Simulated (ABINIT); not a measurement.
Planning a run of ABINIT 10.8.3 on BeSe (F-43m). The input:

```
acell 3*1.0 Angstrom
rprim 
  -0.000000000000 2.535000000000 2.535000000000
  2.535000000000 0.000000000000 2.535000000000
  2.535000000000 2.535000000000 -0.000000000000
ntypat 2
znucl 4 34
natom 2
typat 1 2
xred 
  0.000000000000 0.000000000000 0.000000000000
  0.250000000000 0.250000000000 0.250000000000
pp_dirpath "pseudos"
pseudos "Be.upf, Se.upf"
ecut 39
ngkpt 4 4 4
nshiftk 1
shiftk 0 0 0
kptopt 1
chksymbreak 0
istwfk *1
occopt 1
irdwfk 1
optdriver 4
nband 28
gwcalctyp 28
ecutsigx 39
symsigma 0
nkptgw 8
kptgw 
  0.0000000000 0.0000000000 0.0000000000
  0.2500000000 0.0000000000 0.0000000000
  0.5000000000 0.0000000000 0.0000000000
  0.2500000000 0.2500000000 0.0000000000
  0.5000000000 0.2500000000 0.0000000000
  -0.2500000000 0.2500000000 0.0000000000
  0.5000000000 0.5000000000 0.0000000000
  -0.2500000000 0.5000000000 0.2500000000
bdgw 
  1 20
  1 20
  1 20
  1 20
  1 20
  1 20
  1 20
  1 20
ecuteps 3.2
irdscr 1
ppmodel 1
irdqps 1
indata_prefix "in"
outdata_prefix "out"
tmpdata_prefix "tmp"
```

The database entry behind the starting cell differs from later determinations by our own check (about 1.3 % short), so it need not match the best structure at ambient conditions.

```sh
OMP_NUM_THREADS=1 mpirun -n 4 abinit run.abi > log
```

How long will it take on 4 MPI ranks of Arm Neoverse V1, shared host, and how much memory?

It took 46 s; on shared hardware allow 23 s to 92 s. Peak host memory was 1.1 GiB.

[Paths, hosts, dates, memory and timing lines, banners, echoed tables and standing remarks are left out of the program output.]

[Logs are printed without paths, hosts, clocks, repeated set-up lines and the standing remarks that a program may print on its own settings, such as how far it seeks lower states.]

[Runs of the session that timed out or met a known fault of the program may be left out.]

[Hosts, paths, dates, database ids (printed as entryN), source tags and the programs' standing remarks are cut or masked in the printed files.]

[G0W0 gaps are taken among the corrected bands and points alone; a level outside them can change the order at an edge.]

[Where the unnamed code stands beside ABINIT at settings called matched, ABINIT's density can come from a denser mesh and the files from another edition; pairs whose starting gaps differed by over 0.03 eV were left out, so agreement reads better than it is.]
